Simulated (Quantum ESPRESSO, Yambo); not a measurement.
# FeS2 (Marcasite): G0W0 with Yambo, start to end, part 2 of 3

Aim: the G0W0 gap of FeS2 (Marcasite) on PBE, step by step.

Quantum ESPRESSO 7.5 and Yambo 5.3.0; PBE and many-body steps on it, plane waves. Known limits of the many-body steps: not at the basis limit; no spin polarisation; d states lean on the start; coarse k mesh.

So far. Step 2 (Ground state): The gap is indirect, with the least direct gap 0.30 eV higher. Step 3 (Bands along the symmetry lines): The gap is 0.818 eV, −0.016 eV from the run before at this level.

## 4. Empty states on the mesh, 4×2×4 mesh, 368 bands

Level of this step: DFT, PBE, plane waves, norm-conserving pseudopotentials (Quantum ESPRESSO).

The sums over transitions need many empty states on a uniform mesh; this step solves for them.

pw.in

```
&control
  calculation = 'nscf'
  prefix = 'x'
  outdir = 'o'
  pseudo_dir = 'pseudo'
/
&system
  ibrav = 0
  nat = 6
  ntyp = 2
  ecutwfc = 82.0
  nbnd = 368
  force_symmorphic = .true.
/
&electrons
  conv_thr = 1e-9
  electron_maxstep = 80
  diago_full_acc = .true.
  diago_thr_init = 5e-6
/
ATOMIC_SPECIES
  Fe 55.845 Fe.upf
  S 32.06 S.upf
CELL_PARAMETERS angstrom
  4.4446000000 0.0000000000 0.0000000000
  0.0000000000 5.4246000000 0.0000000000
  0.0000000000 0.0000000000 3.3864000000
ATOMIC_POSITIONS crystal
  Fe 0.0000000000 0.0000000000 0.0000000000
  Fe 0.5000000000 0.5000000000 0.5000000000
  S 0.2067948543 0.3748408759 0.0000000000
  S 0.7932051457 0.6251591241 0.0000000000
  S 0.7067948543 0.1251591241 0.5000000000
  S 0.2932051457 0.8748408759 0.5000000000
K_POINTS automatic
  4 2 4 0 0 0
```

Started as:

```console
> OMP_NUM_THREADS=1 mpirun -n 4 pw.x -nk 4 -in pw.in > pw.out
```

What it wrote:

```text
[banner, memory and clock lines left out]
Program PWSCF v.7.5 starts

     Atomic positions and unit cell read from directory:
     o/x.save/

     Message from routine setup:
     using ibrav=0 with symmetry is DISCOURAGED, use correct ibrav instead

     G-vector sticks info

     bravais-lattice index     =            0
     lattice parameter (alat)  =       8.3991  a.u.
     unit-cell volume          =     550.9793 (a.u.)^3
     number of atoms/cell      =            6
     number of atomic types    =            2
     number of electrons       =        56.00
     number of Kohn-Sham states=          368
     kinetic-energy cutoff     =      82.0000  Ry
     charge density cutoff     =     328.0000  Ry
     Exchange-correlation= PBE
                           (   1   4   3   4   0   0   0)

     celldm(1)=   8.399077  celldm(2)=   0.000000  celldm(3)=   0.000000
     celldm(4)=   0.000000  celldm(5)=   0.000000  celldm(6)=   0.000000

     crystal axes: (cart. coord. in units of alat)
               a(1) = (   1.000000   0.000000   0.000000 )
               a(2) = (   0.000000   1.220492   0.000000 )
               a(3) = (   0.000000   0.000000   0.761913 )

     reciprocal axes: (cart. coord. in units 2 pi/alat)
               b(1) = (  1.000000  0.000000  0.000000 )
               b(2) = (  0.000000  0.819342  0.000000 )
               b(3) = (  0.000000  0.000000  1.312485 )
     Pseudo is Norm-conserving + core correction, Zval = 16.0
     Generated using ONCVPSP code by D. R. Hamann
     Using radial grid of 1426 points,  6 beta functions with:
     Pseudo is Norm-conserving + core correction, Zval =  6.0
     Generated using ONCVPSP code by D. R. Hamann
     Using radial grid of 1146 points,  6 beta functions with:
     Fe               16.00    55.84500     Fe( 1.00)
     S                 6.00    32.06000     S ( 1.00)

      4 Sym. Ops., with inversion, found

   Cartesian axes

     site n.     atom                  positions (alat units)
         1        Fe     tau(   1) = (   0.0000000   0.0000000   0.0000000  )
         2        Fe     tau(   2) = (   0.5000000   0.6102461   0.3809567  )
         3        S      tau(   3) = (   0.2067949   0.4574904   0.0000000  )
         4        S      tau(   4) = (   0.7932051   0.7630019   0.0000000  )
         5        S      tau(   5) = (   0.7067949   0.1527557   0.3809567  )
         6        S      tau(   6) = (   0.2932051   1.0677365   0.3809567  )

     number of k points=    18
                       cart. coord. in units 2pi/alat
        k(    1) = (   0.0000000   0.0000000   0.0000000), wk =   0.0625000
        k(    2) = (   0.0000000   0.0000000   0.3281213), wk =   0.1250000
        k(    3) = (   0.0000000   0.0000000  -0.6562426), wk =   0.0625000
[...]
[... 6 further rows ...]
        k(   17) = (  -0.5000000  -0.4096708   0.3281213), wk =   0.1250000
        k(   18) = (  -0.5000000  -0.4096708  -0.6562426), wk =   0.0625000

     Dense  grid:    55335 G-vectors     FFT dimensions: (  50,  60,  40)

     The potential is recalculated from file :
     o/x.save/charge-density

     Starting wfcs are   36 randomized atomic wfcs +  332 random wfcs

     Band Structure Calculation

     End of band structure calculation

          k = 0.0000 0.0000 0.0000 (  6907 PWs)   bands (ev):

   -74.1516 -74.1514 -40.3357 -40.3349 -40.2092 -40.2090 -40.1740 -40.1731
    -4.1759  -1.7754  -0.0721   0.6635   4.8798   6.3772   6.9938   7.5844
     8.3866   8.4631   8.7055   8.8648   9.1968  11.0985  11.1087  11.3650
[...]
[... 34 further rows ...]
[...]
k = 0.0000 0.0000 0.3281 (  6898 PWs)   bands (ev):

[...]
[... 34 further rows ...]
[...]
k = 0.0000 0.0000-0.6562 (  6922 PWs)   bands (ev):

[...]
[... 34 further rows ...]
   143.9269 143.9269 144.8579 144.8579 144.9693 144.9693 145.6847 145.6847
   147.1222 147.1222 147.1392 147.1392 147.4740 147.4740 148.0483 148.0484

          k = 0.0000-0.4097 0.0000 (  6878 PWs)   bands (ev):

     [... further k-points ...]

     highest occupied, lowest unoccupied level (ev):    12.4718   13.2950

     XML data file, pseudopotentials, collected wavefunctions
```

Wall time 3.4 min (4 MPI ranks of Arm Neoverse V1, shared host); peak memory 1.1 GiB.

This step gave:

| Item | Value |
| --- | --- |
| gap | 0.8232 eV |
| k of the valence top | 0.25, 0, 0.25 |
| k of the conduction bottom | 0, -0.5, -0.5 |
| least direct gap | 1.173 eV |
| k points computed | 18 |
| lowest point of the top converged band, above the valence top | 133.3389 eV |

On this mesh the gap is 0.823 eV.

## 5. Conversion and set-up

This step: Yambo 5.3.0; conversion and set-up on PBE, plane waves, norm-conserving pseudopotentials.

The states are converted to the many-body program's format and the q mesh is built.

Started as:

```console
> (cd o/x.save; p2y > p2y.log; mv SAVE ../..); yambo > setup.log
```

What it wrote:

```text
 Yambo, version 5.3.0

 [02] CORE Variables Setup
 =========================

  [02.01] Unit cells
  ==================

  Cell kind             :  Unknown
  Atoms in the cell     :  Fe  S
  number of Fe atoms    :  2
  number of S  atoms    :   4

  List of atomic masses
  Mass of Fe    :  55.84500
  Mass of S     :  32.06000

  List of atomic coordinates    : [cc]
  Fe1       :  0.000000  0.000000  0.000000  order 1
  Fe2       :  4.199538  5.125504  3.199684  order 2
  S1       :  1.736886  3.842497  0.000000  order 3
  S2       :  6.662191  6.408511  0.000000  order 4
  S3       :  5.936424  1.283007  3.199684  order 5
  S4       :  2.462653  8.968001  3.199684  order 6

  Alat factors          :   8.39908  10.25101   6.39937 [a.u.]
  Direct lattice volume :  550.9793 [a.u.]
  Direct lattice vectors:  A[ 1 ]  A[ 2 ]  A[ 3 ]
   A[ 1 ]:  1.000000  0.000000  0.000000  [iru]
   8.399077  0.000000  0.000000  [cc]
   A[ 2 ]:  0.000000  1.000000  0.000000  [iru]
    0.00000  10.25101   0.00000  [cc]
   A[ 3 ]:  0.000000  0.000000  1.000000  [iru]
   0.000000  0.000000  6.399369  [cc]

  Recip. lattice volume :  0.450199 [a.u.]
  Recip. lattice vectors:  B[ 1 ]  B[ 2 ]  B[ 3 ]
   B[ 1 ]:  1.000000  0.000000  0.000000  [iku]
   0.748080  0.000000  0.000000  [cc]
   B[ 2 ]:  0.000000  1.000000  0.000000  [iku]
   0.000000  0.612933  0.000000  [cc]
   B[ 3 ]:  0.000000  0.000000  1.000000  [iku]
   0.000000  0.000000  0.981845  [cc]

  [02.02] Symmetries
  ==================

  Inversion symmetry    : yes
  Spatial inversion     : yes
  Inversion index       :  3
  K-space Time-reversal : no
  Magnetic symmetries   : no
  Group table correct   : yes
  Symmetries units      :  [cc]

   [S 1]:  1.000000  0.000000  0.000000  0.000000  1.000000  0.000000  0.000000  0.000000  1.000000
   [S 2]: -1.000000  0.000000  0.000000  0.000000 -1.000000  0.000000  0.000000  0.000000  1.000000
   [S 3]: -1.000000  0.000000  0.000000  0.000000 -1.000000  0.000000  0.000000  0.000000 -1.000000
   [S 4]:  1.000000  0.000000  0.000000  0.000000  1.000000  0.000000  0.000000  0.000000 -1.000000

  [02.03] Reciprocal space
  ========================

  nG shells         :   7538
  nG charge         :   55335
  nG WFs            :   8565
  nC WFs            :   6944
  G-vecs. in first 80 shells:  [ Number ]
    1   3   5   9  11  15  17  21  29
    33   35   39   43   51   55   57   65   69
    71   75   79   83   87   95  103  111  113
[...]
365   373   377   385   389   397   405   409
  ...
  Shell energy in first 80 shells:  [ mHa ]
[...]
4664.84      4690.91      4696.09      4737.88      4805.74      4933.54      4959.00      4975.90      5089.46
    5146.85      5178.10      5197.72      5213.35      5228.37      5369.27      5457.33      5457.91      5523.81
[...]
K [14]         [rlu]: -0.500000  0.000000  0.250000
         WF components:   6920
  [... 3 further k-points ...]
  K [18]         [rlu]: -0.500000 -0.500000 -0.500000
         WF components:   6944

  [02.05] Energies & Occupations
  ==============================

  [X] === General ===
  [X] Electronic Temperature                        :  0.000000  0.000000 [eV K]
  [X] Bosonic    Temperature                        :  0.000000  0.000000 [eV K]
  [X] Finite Temperature mode                       : no
  [X] El. density                                   :  0.68588E+24 [cm-3]
  [X] Fermi Level                                   :  12.47180 [eV]

  [X] === Gaps and Widths ===
  [X] Conduction Band Min                           :  0.823245 [eV]
  [X] Valence Band Max                              :  0.000000 [eV]
  [X] Filled Bands                                  :  28
  [X] Empty Bands                                   :    29   368
  [X] Direct Gap                                    :  1.173163 [eV]
  [X] Direct Gap localized at k                     :   6
  [X] Indirect Gap                                  :  0.823245 [eV]
  [X] Indirect Gap between kpts                     :   8   6
  [X] Last valence band width                       :  0.892804 [eV]
  [X] 1st conduction band width                     :  0.975333 [eV]

  E @ K [ 1]:  [eV]
  -86.62341 -86.62321 -52.80749 -52.80669 -52.68098 -52.68079 -52.64576 -52.64490
[...]
occ @ K [ 1]
[...]
E @ K [ 2]:  [eV]
[...]
occ @ K [ 2]
[...]
E @ K [ 3]:  [eV]
[...]
occ @ K [ 3]
[...]
E @ K [ 8]:  [eV]
[...]
occ @ K [ 8]
[...]
E @ K [ 9]:  [eV]
[...]
occ @ K [ 9]
[...]
E @ K [10]:  [eV]
[...]
occ @ K [10]
[...]
E @ K [11]:  [eV]
[...]
occ @ K [11]
[...]
E @ K [12]:  [eV]
[...]
occ @ K [12]
[...]
E @ K [13]:  [eV]
[...]
occ @ K [13]
[...]
E @ K [14]:  [eV]
[...]
occ @ K [14]
[...]
[... 3 further k-points ...]
  E @ K [18]:  [eV]
[...]
occ @ K [18]
[...]
0.000000  0.000000  0.000000  0.000000  0.000000  0.000000  0.000000  0.000000
   0.000000  0.000000  0.000000  0.000000  0.000000  0.000000  0.000000  0.000000

 [03] Transferred momenta grid and indexing
 ==========================================

 IBZ Q-points                                      :  18
 BZ  Q-points                                      :   32

 K/Q-points units:
 rlu = crystal or reduced units; cc = cartesian coordinates; iku = interal k-units

 Q [ 1]         [rlu]:  0.000000  0.000000  0.000000
 Q [ 2]         [rlu]:  0.000000  0.000000  0.250000
 Q [ 3]         [rlu]:  0.000000  0.000000 -0.500000
[...]
Q [ 8]         [rlu]:  0.250000  0.000000  0.250000
 Q [ 9]         [rlu]:  0.250000  0.000000 -0.500000
 Q [10]         [rlu]:  0.250000 -0.500000  0.000000
     [... 6 further rows ...]
 Q [17]         [rlu]: -0.500000 -0.500000  0.250000
 Q [18]         [rlu]: -0.500000 -0.500000 -0.500000

  [03.01] X indexes
  =================

   [03.01.01] Sigma indexes
   ========================

 [06] Game Over & Game summary
```

Hardware: 1 MPI rank.

(Part 2 of 3 ends here.)

[Paths, hosts, dates, memory and timing lines, banners, echoed tables and standing remarks are left out of the program output.]

[Logs are printed without paths, hosts, clocks, repeated set-up lines and the standing remarks that a program may print on its own settings, such as how far it seeks lower states.]

[Runs of the session that timed out or met a known fault of the program may be left out.]

[Hosts, paths, dates, database ids (printed as entryN), source tags and the programs' standing remarks are cut or masked in the printed files.]
